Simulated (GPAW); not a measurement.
# GeSe2: optical spectrum from first principles

Wanted: where GeSe2 starts to absorb, how strongly, and its refractive index.

Main program and level: GPAW 26.7.0; DFT, PBE, plane-wave PAW (GPAW data sets), scalar-relativistic, RPA, optical limit.

## 1. Starting point

It takes space group I-4 (No. 82, tetragonal). Conventional cell: a = 5.507 Å, b = 5.507 Å, c = 9.937 Å, α = 90.00°, β = 90.00°, γ = 90.00°. Nearest to Se lie 2 Ge at 2.35 to 2.38 Å. Nearest to Ge lie 4 Se at 2.38 Å. Nearest to Ge lie 4 Se at 2.35 Å. Farther neighbours and most contacts between anions are not listed.

As a file:

```cif
data_structure
_symmetry_space_group_name_H-M 'I-4'
_symmetry_Int_Tables_number 82
_cell_length_a 5.5073
_cell_length_b 5.5073
_cell_length_c 9.9374
_cell_angle_alpha 90.000
_cell_angle_beta 90.000
_cell_angle_gamma 90.000
_cell_volume 301.40
loop_
_atom_site_label
_atom_site_type_symbol
_atom_site_symmetry_multiplicity
_atom_site_Wyckoff_symbol
_atom_site_fract_x
_atom_site_fract_y
_atom_site_fract_z
_atom_site_occupancy
Se1 Se 8 g 0.24000 0.26620 0.37180 1
Ge1 Ge 2 d 0.50000 0.00000 0.25000 1
Ge2 Ge 2 b 0.50000 0.50000 0.00000 1
```

## 2. Ground state

The self-consistent density comes first; it also tells whether there is a gap, which decides the occupations and the need for a Drude term.

This step: DFT, PBE, plane-wave PAW (GPAW data sets), scalar-relativistic, ground state (GPAW 26.7.0).

gs.py reads:

```python
from ase import Atoms
from ase.dft.bandgap import bandgap
from gpaw import GPAW, PW, FermiDirac

atoms = Atoms(['Se', 'Se', 'Se', 'Se', 'Ge', 'Ge'],
              cell=[[-2.75365000, 2.75365000, 4.96870000],
                    [2.75365000, -2.75365000, 4.96870000],
                    [2.75365000, 2.75365000, -4.96870000]],
              scaled_positions=[[0.63800000, 0.61180000, 0.50620000],
                                [0.86820000, 0.36200000, 0.97380000],
                                [0.10560000, 0.13180000, 0.49380000],
                                [0.38820000, 0.89440000, 0.02620000],
                                [0.25000000, 0.75000000, 0.50000000],
                                [0.50000000, 0.50000000, 0.00000000]],
              pbc=[True, True, True])
atoms.calc = GPAW(mode=PW(500), xc='PBE', kpts={'size': (6, 6, 6), 'gamma': True},
                  occupations=FermiDirac(0.05), maxiter=150, txt='gs.txt')
print('energy (eV)', atoms.get_potential_energy())
print('Fermi level (eV)', atoms.calc.get_fermi_level())
print('valence electrons', atoms.calc.get_number_of_electrons())
print('gap (eV)', bandgap(atoms.calc, output=None)[0])
print('direct gap (eV)', bandgap(atoms.calc, direct=True, output=None)[0])
atoms.calc.write('gs.gpw')
```

On the command line:

```sh
OMP_NUM_THREADS=1 python gs.py
```

nscf.py reads:

```python
from ase.dft.bandgap import bandgap
from gpaw import GPAW, FermiDirac

calc = GPAW('gs.gpw').fixed_density(kpts={'size': (8, 8, 8), 'gamma': True}, nbands=71, convergence={'bands': 65},
                                    occupations=FermiDirac(0.001), txt='nscf.txt')
print('gap (eV)', bandgap(calc, output=None)[0])
print('direct gap (eV)', bandgap(calc, direct=True, output=None)[0])
print('top band over the Fermi level (eV)', min(calc.get_eigenvalues(kpt=k)[64] for k in range(len(calc.get_ibz_k_points()))) - calc.get_fermi_level())
calc.write('full.gpw', mode='all')
```

df.py reads:

```python
from gpaw.response.df import DielectricFunction

df = DielectricFunction('full.gpw', frequencies={'type': 'nonlinear', 'domega0': 0.03, 'omega2': 8},
                        ecut=50,
                        eta=0.15,
                        nbands=65,
                        txt='df.txt')
for direction in ['x', 'z']:
    df.get_dielectric_function(xc='RPA', direction=direction, filename=f'df_{direction}.csv')
```

**Question.** What will these runs give for the electronic dielectric constant ε∞, mean over x, y and z (RPA); and main peak of Im epsilon, first axis?

At this level (PBE, RPA) GeSe2 has a mean ε∞ = 8.46 and n = 2.92 at 1550 nm (E ∥ x), and Im ε peaks at 4.9 eV (E ∥ x). On the mesh the gap is 1.08 eV and the least direct gap 1.45 eV, so on this mesh the band edges lie at different points. Local fields change the static value along x from 10.03 to 8.15 (-19 %).

* electronic dielectric constant ε∞, mean over x, y and z (by symmetry where fewer were run) (RPA): 8.46
* main peak of Im epsilon, first axis: 4.88 eV

Distinct maxima of Im ε, read by a parabola through the highest points, lie at 2.56 eV (7.0) and 4.88 eV (8.6) for E ∥ x. The static values by axis are 8.15 (x), 9.09 (z). Excitons and phonon-assisted transitions are missing; PBE gaps are as a rule too small, which pulls the onset down and ε∞ up. The sum runs over mesh points, so small or evenly spaced maxima can still be ripples of the mesh. Besides steps told in other documents, this task had 1 run with a known fault of program or setting; those not told in a step above aren't shown.

What the underlying runs cost (GPAW, PBE, GeSe2, 6 atoms, cutoff 500 eV), all on 1 thread of Arm Neoverse V2, shared host:

| run | k-mesh | local-field cutoff | wall time |
| --- | --- | --- | --- |
| SCF | 6×6×6 | – | 73 s |
| states at fixed density | 8×8×8 | – | 16 min |
| dielectric function | 8×8×8 | 50 eV | 1.8 min |

Each time is that of one step. Some steps read the files of earlier runs, which need not all be listed here.

[Machine, clock and banner lines and Python warnings are left out of the logs.]

[Logs are printed without paths, hosts, clocks, repeated set-up lines and the standing remarks that a program may print on its own settings, such as how far it seeks lower states.]

[Hosts, paths, dates, database ids (printed as entryN), source tags and the programs' standing remarks are cut or masked in the printed files.]
